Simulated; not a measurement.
# Bands by layer and vacuum level of monolayer LaBr

How far below the vacuum do the levels of monolayer LaBr lie, and where along the normal do they sit? Spin–orbit coupling is left out of the bands unless a step names it.

Calculated with an electronic-structure code; DFT, LDA+U, plane-wave PAW, default files, scalar-relativistic, in the first sound run; inputs show where later runs differ.

**1. The starting structure**

Symmetry: R-3m, No. 166, trigonal system. Conventional cell: a = 4.132 Å, b = 4.132 Å, c = 31.904 Å, α = 90.00°, β = 90.00°, γ = 120.00°. Nearest to La lie 3 Br at 3.07 Å. Nearest to Br lie 3 La at 3.07 Å. Farther neighbours and most contacts between anions are not listed.

**2. The crystal that the slab is cut from**

The crystal itself, as given and without relaxation, is the reference for what the surface changes.

input.yaml reads:

```yaml
crystal:
  lattice:
    - [2.066044927, 1.1928315948, 10.6345596304]
    - [-2.066044927, 1.1928315948, 10.6345596304]
    - [0.0, -2.3856631895, 10.6345596304]
  atoms:
    - { symbol: La, position: [0.119893, 0.119893, 0.119893] }
    - { symbol: La, position: [0.880107, 0.880107, 0.880107] }
    - { symbol: Br, position: [0.392574, 0.392574, 0.392574] }
    - { symbol: Br, position: [0.607426, 0.607426, 0.607426] }
kpoints:
  mp_grid: { grid: [12, 12, 12] }
scf:
  occupations: { method: fermi_dirac, width: 0.05 }
  n_extra_bands: 12
hamiltonian:
  xc: lda
  pseudopotentials: { kind: paw }
  hubbard: [{ species: La, l: f, u_eff: 6 }]
output:
  forces: true
  stress: true
  efg: { contact_densities: true }
  dos:
    projected: true
    de: 0.05
    e_range: [-30, 12]
    nscf_kmesh: { grid: [16, 16, 16] }
```

Started as:

```
> dft run input.yaml --threads 2 --pin off --max-ram 4096MiB --backend cpu --events-out ev --progress --plain --runs-dir out
```

Numbers of over 12 decimals in the logs are rounded to 6 here.

Output:

```text
basis.fft_grid_basis auto: the FFT boxes are laid along the combinations [[1, 0, -1], [0, 1, -1], [0, 0, 1]] of the cell's own vectors, 4.132, 4.132 and 10.899 Å long. The dense box has 30×30×75 points. Along the cell's own vectors, as sized, it would have 75×75×75, 6.25 times as many. Of the 12 symmetry operations that the crystal satisfies within crystal.symmetry.tolerance (time reversal apart; of a slab, those tha [...]
La: projections on atomic orbitals take those of the free atom [Kr 4d10] 4f0 5s2 5p6 5d1 6s2, of charge +0.00 (hamiltonian.pseudopotentials.projection_atoms); the dataset's partial waves leave at most 1.9e-5 of an orbital's norm unspanned inside its sphere
Br: projections on atomic orbitals take those of the free atom [Ar 3d10] 4s2 4p5, of charge +0.00 (hamiltonian.pseudopotentials.projection_atoms); the dataset's partial waves leave at most 2.8e-6 of an orbital's norm unspanned inside its sphere
scf.n_extra_bands = 12 over 18 filled bands (N_el = 36.0): the run solves 30 bands
La: output.efg is read without spin–orbit coupling, which moves field gradients at and beside such atoms by some per cent and up to a factor of two; PAW files take it under magnetization.noncollinear and magnetization.spin_orbit
Engine: dft, aarch64-unknown-linux-gnu
Pseudopotentials: kind: paw
Pseudopotential: La, paw, valence charge 11, recommended cutoff 420 eV (normal), La.paw
Pseudopotential: Br, paw, valence charge 7, recommended cutoff 420 eV (normal), Br.paw
Functional definition: SPW92
  exchange = slater_x
  correlation = pw_c
Crystal: 4 atoms, lattice volume = 157.250 Å³
Basis set: ecut = 420 eV, 3029 PW (Γ), FFT grids on a1−a3, a2−a3, a3
Bands: 30, of which v1, the nominal top of the filled ones, is band 18 counted from 1 (17 counted from 0)
Symmetry: 12 space group operations
Space group: R-3m (ITA 166), of the structure as read, at distance tolerance 5.4e-5 Å
k-points: 189 of 1728
Non-local potential: La, projectors of the file, l = 0: 3, l = 1: 2, l = 2: 2, l = 3: 3
Non-local potential: Br, projectors of the file, l = 0: 2, l = 1: 2, l = 2: 2
PAW form: soft (Blöchl's): semilocal exchange-correlation on the pseudo side does not see the compensation charge
PAW frozen core: La, regenerated for the run's functional, and the local potential with it (the file was generated under x = pbe(κ = 0.804, μ = 0.219515), c = pbe(β = 0.066725))
PAW frozen core: Br, regenerated for the run's functional, and the local potential with it (the file was generated under x = pbe(κ = 0.804, μ = 0.219515), c = pbe(β = 0.066725))
PAW one-centre angular grid: La, 590 points (default); XC on 64 Gauss nodes
PAW one-centre angular grid: Br, 110 points (default); XC on 64 Gauss nodes
Initial density: superposition of atomic densities (chi_scale 0.1, normalization cell, long waves of neutral atoms under a Hubbard term (reshape's long-wave potential 1.79 eV rms, cloud 3.27 Å wide))
Initial wavefunctions: pseudopotential atomic-orbital guess
Functional: x = slater, c = lda
SCF iter   1: F=—  HF=-17556.128895 eV  |F-HF|=—  |Δ(HF+E_count)|=         —  Δρ=1.03e-1  dr2=1.61e2  ethr=3.10e-3  ⟨swp⟩=7.6  Hψ=26971  notcnv=0  defer=11
preconditioner: auto → LDOS  [metal: Δε(μ)=0.002 eV  Ē_g=5.413 eV  σ=0.050 eV  W_gap=0.01  n_scr=30 (ndim 8)  ℏωp=13.2 eV  f_vac=0.092  D(μ)=5.60/eV (n_scr^D=44)  β→1.0]
SCF iter   2: F=—  HF=-17545.742540 eV  |F-HF|=—  |Δ(HF+E_count)|=    1.04e1  Δρ=3.02e-2  dr2=8.76e0  ethr=3.10e-3  ⟨swp⟩=5.5  Hψ=16999  notcnv=0  defer=875
SCF iter   3: F=—  HF=-17544.408610 eV  |F-HF|=—  |Δ(HF+E_count)|=    1.33e0  Δρ=1.52e-2  dr2=2.55e0  ethr=3.10e-3  ⟨swp⟩=3.5  Hψ=11243  notcnv=0  defer=1106
SCF iter   4: F=—  HF=-17544.108854 eV  |F-HF|=—  |Δ(HF+E_count)|=   3.00e-1  Δρ=8.84e-3  dr2=8.91e-1  ethr=3.10e-3  ⟨swp⟩=4.0  Hψ=7332  notcnv=0  defer=1106
SCF iter   5: F=—  HF=-17543.966928 eV  |F-HF|=—  |Δ(HF+E_count)|=   1.42e-1  Δρ=5.01e-3  dr2=1.46e-1  ethr=2.48e-3  ⟨swp⟩=4.3  Hψ=9906  notcnv=0  defer=1043
SCF iter   6: F=—  HF=-17543.948358 eV  |F-HF|=—  |Δ(HF+E_count)|=   1.86e-2  Δρ=2.93e-3  dr2=2.00e-2  ethr=4.05e-4  ⟨swp⟩=4.9  Hψ=9198  notcnv=0  defer=1043
SCF iter   7: F=—  HF=-17543.945961 eV  |F-HF|=—  |Δ(HF+E_count)|=   2.40e-3  Δρ=1.47e-3  dr2=7.01e-3  ethr=5.57e-5  ⟨swp⟩=4.7  Hψ=11451  notcnv=0  defer=997
SCF iter   8: F=—  HF=-17543.945401 eV  |F-HF|=—  |Δ(HF+E_count)|=   5.60e-4  Δρ=8.02e-4  dr2=4.11e-3  ethr=1.95e-5  ⟨swp⟩=3.2  Hψ=8329  notcnv=0  defer=962
SCF iter   9: F=—  HF=-17543.944780 eV  |F-HF|=—  |Δ(HF+E_count)|=   6.22e-4  Δρ=3.09e-4  dr2=1.47e-4  ethr=1.14e-5  ⟨swp⟩=2.8  Hψ=6794  notcnv=0  defer=959
SCF iter  10: F=—  HF=-17543.944810 eV  |F-HF|=—  |Δ(HF+E_count)|=   3.03e-5  Δρ=1.60e-4  dr2=4.31e-5  ethr=4.07e-7  ⟨swp⟩=2.2  Hψ=7244  notcnv=0  defer=955
SCF iter  11: F=—  HF=-17543.944824 eV  |F-HF|=—  |Δ(HF+E_count)|=   1.37e-5  Δρ=7.63e-5  dr2=1.30e-5  ethr=1.20e-7  ⟨swp⟩=2.0  Hψ=5912  notcnv=0  defer=955
SCF iter  12: F=—  HF=-17543.944824 eV  |F-HF|=—  |Δ(HF+E_count)|=   9.52e-8  Δρ=3.27e-5  dr2=2.31e-6  ethr=3.61e-8  ⟨swp⟩=2.7  Hψ=7071  notcnv=0  defer=955
SCF iter  13: F=—  HF=-17543.944824 eV  |F-HF|=—  |Δ(HF+E_count)|=   1.32e-7  Δρ=1.61e-5  dr2=4.05e-7  ethr=6.41e-9  ⟨swp⟩=2.1  Hψ=5439  notcnv=0  defer=955
SCF iter  14: F=-17543.944824 eV  HF=-17543.944824 eV  |F-HF|=2.16e-8  |Δ(HF+E_count)|=   9.29e-8  Δρ=6.46e-6  dr2=5.61e-8  ethr=2.78e-10  ⟨swp⟩=32.3  Hψ=65354  notcnv=0
SCF 1 converged in 14 iterations: F = -17543.944824 eV  dr2 = 5.61e-8
  greatest PAW one-centre occupation: 0.975 electrons in one spin orbital (limit 2), on the La atom at site 1 (counted from 0), in its partial waves of l = 0
NSCF: frozen V_eff on 417 k-points
SCF converged after 14 iterations
Free energy (F): -17543.944824 eV
Harris-Foulkes:  -17543.944824 eV  (|F-HF|=2.16e-8)
Internal energy: -17543.882592 eV  (E = F + TS)
E sigma→0 (E₀):  -17543.913708 eV
Entropy (-TS):   -0.062232 eV (-15.558 meV/atom)
Fermi energy:    6.347796 eV
--- Per-component energies (eV) ---
  E_band       = -224.533312
  E_kinetic    = 649.833436
  E_local      = -1645.369490  (includes V_loc(G=0)·N_el)
  E_nonlocal   = 336.878933
  E_hartree    = 545.852302
  E_xc         = -797.796171
  E_vxc        = -502.658701  (∫ρ·V_xc dr)
  E_hubbard    = 0.262260  (on-site DFT+U / exact-exchange correction)
  E_vhub       = 0.261115  (the Hubbard potential's part of the band-sum identity)
  E_paw        = -14806.022883  (= ΣΔE_a)
  E_vpaw       = -155.185566  (= ΣTr[D̂ρ^β])
  E_aug_tail   = -0.000001  (compensation charges beyond the density's cutoff)
  E_ewald      = -1828.579433
  E_core_change = 1.058455  (= ΣΔE_core)
  E_smearing   = -0.062232  (= −TS)
  E_closure    = 0.000000  (closes the sum)
  Σ components = -17543.944824   (vs F -17543.944824, Δ=0.00e0)
--- Forces (eV/Å), atoms counted from 1 ---
  atom   1  La    -0.00000000    -0.00000000    -0.13350352
  atom   2  La     0.00000000     0.00000000     0.13350352
  atom   3  Br    -0.00000000     0.00000000     0.20137906
  atom   4  Br     0.00000000    -0.00000000    -0.20137906
  max |Σ_I F_I| component: 8.33e-17 eV/Å
--- Stress (GPa, compression-positive) ---
       -2.443856       0.000000      -0.000000
        0.000000      -2.443856       0.000000
       -0.000000       0.000000      -1.759303
  P = ⅓ Tr σ = -2.2157 GPa (-22.157 kbar)
--- PAW observables at the nuclei: V_zz in 10²¹ V/m², potentials from the cell's mean, atoms counted from 1 ---
  atom   1  La V_zz =    -3.967841   η = 0.0000   by run symmetry: allowed
            electrostatic potential = -9869.980158 V   contact ρ = 2238460.963861 e/Å³
  atom   2  La V_zz =    -3.967841   η = 0.0000   by run symmetry: allowed
            electrostatic potential = -9869.980158 V   contact ρ = 2238460.963861 e/Å³
  atom   3  Br V_zz =    -0.130308   η = 0.0000   by run symmetry: allowed
            electrostatic potential = -4907.984404 V   contact ρ = 291865.408710 e/Å³
  atom   4  Br V_zz =    -0.130308   η = 0.0000   by run symmetry: allowed
            electrostatic potential = -4907.984404 V   contact ρ = 291865.408710 e/Å³
--- Band table (eV; the first three rows and the last of 189) ---
  k-point 0: bands = [... 14 lower, 2.8617, 2.8617, 5.1044, 6.0024, 7.4510, 7.4510, 7.7431, 7.9922, ... 8 higher]
  k-point 1: bands = [... 14 lower, 2.7779, 2.8472, 5.2284, 5.9963, 7.2488, 7.4883, 7.7866, 8.0349, ... 8 higher]
  k-point 2: bands = [... 14 lower, 2.7435, 2.8047, 5.4589, 5.9892, 6.8623, 7.6153, 7.7530, 8.1932, ... 8 higher]
  k-point 188: bands = [... 14 lower, 2.8319, 2.8319, 5.3712, 5.7820, 7.4529, 7.4529, 7.7641, 8.0137, ... 8 higher]
Occupation matrices written to <dir>
```

Elapsed: 2 min, on 2 threads of Arm Neoverse V1, shared host; peak memory 2.3 GiB.

In the SCF lines HF is the Harris–Foulkes energy and dr2 the Hartree energy of the density residual, in eV; the loop may stop once dr2 is under the threshold and the program's other checks hold. Hψ counts applications of the Hamiltonian.

Numbers from this step:

* free energy: -17543.9448 eV
* energy at zero smearing: -17543.9137 eV
* smearing term TS: 0.06223 eV
* Fermi energy: 6.348 eV
* symmetry operations: 12
* pressure: -2.216 GPa
* zero of energy: Fermi level
* share of occupied states in no projected shell: 0.0041 of the occupied states in the window
* DOS at the Fermi level: 8.937 states/eV/cell

Maxima picked by a test of local sharpness, so broad peaks and shoulders can be missing; peaks within 0.45 eV of a curve's cut are left out. Valence peaks, by row:

```csv
photon energy (eV),binding energy (eV),height (% of the maximum within 13 eV),main shell,its share (%)
21.2,4,100,Br 4p,92.14
21.2,0.45,29.77,La 5d,83.58
40.8,17.1,146.8,La 5p,97.14
40.8,4,100,Br 4p,76.15
40.8,0.45,74.59,La 5d,91.24
1487,17.1,117.7,La 5p,90.58
1487,4,100,Br 4p,89.8
1487,0.45,30.74,La 5d,76.36
5950,17.1,255.8,La 5p,89.65
5950,4,100,Br 4p,88.59
5950,0.5,26.63,La 5d,56.72
9252,17.1,329.8,La 5p,88.22
9252,4,100,Br 4p,86.24
9252,0.55,27.52,La 5d,43.07
```

Recipe: projected DOS times atomic cross section and asymmetry factor (linear light, 0° from the polarisation), occupied states only, Fermi edge at 20 K, a Lorentzian width of 0.1 eV growing by 0.08 eV per eV of binding energy, and a resolution of 0.6 eV. Curves are cut 10 eV under the photon energy, above any shell that the free atom's threshold puts out of reach, or at the lower edge of the window: 11.2 eV at 21.2 eV, 19.1 eV at 40.8 eV, 19.1 eV at 1486.7 eV, 19.1 eV at 5950 eV and 19.1 eV at 9251.7 eV. Matrix elements of the solid and inelastic losses aren't modelled, nor non-dipole terms, which matter above 3 keV.

How the area divides among the shells (%):

```csv
shell,21.2 eV,40.8 eV,1486.7 eV,5950 eV,9251.7 eV
La 5p,0.0,60.6,52.2,61.9,62.1
La 5d,20.7,17.4,6.9,2.5,1.6
Br 4s,0.0,2.3,14.5,20.6,24.1
Br 4p,79.1,18.8,25.5,13.9,10.7
```

At the Fermi level the DOS is 8.94 states/eV a cell, and on the broadened curves La 5d holds 75 % of the total there.

(Part 1 of 5 ends here.)

[Logs are printed without paths, hosts, clocks, repeated set-up lines and the standing remarks that a program may print on its own settings, such as how far it seeks lower states.]

[Hosts, paths, dates, database ids (printed as entryN), source tags and the programs' standing remarks are cut or masked in the printed files.]

[Maps of the electrostatic potential energy from the program leave out the sawtooth potential of an applied field or a dipole correction, so their vacuum need not be flat; work functions include it.]
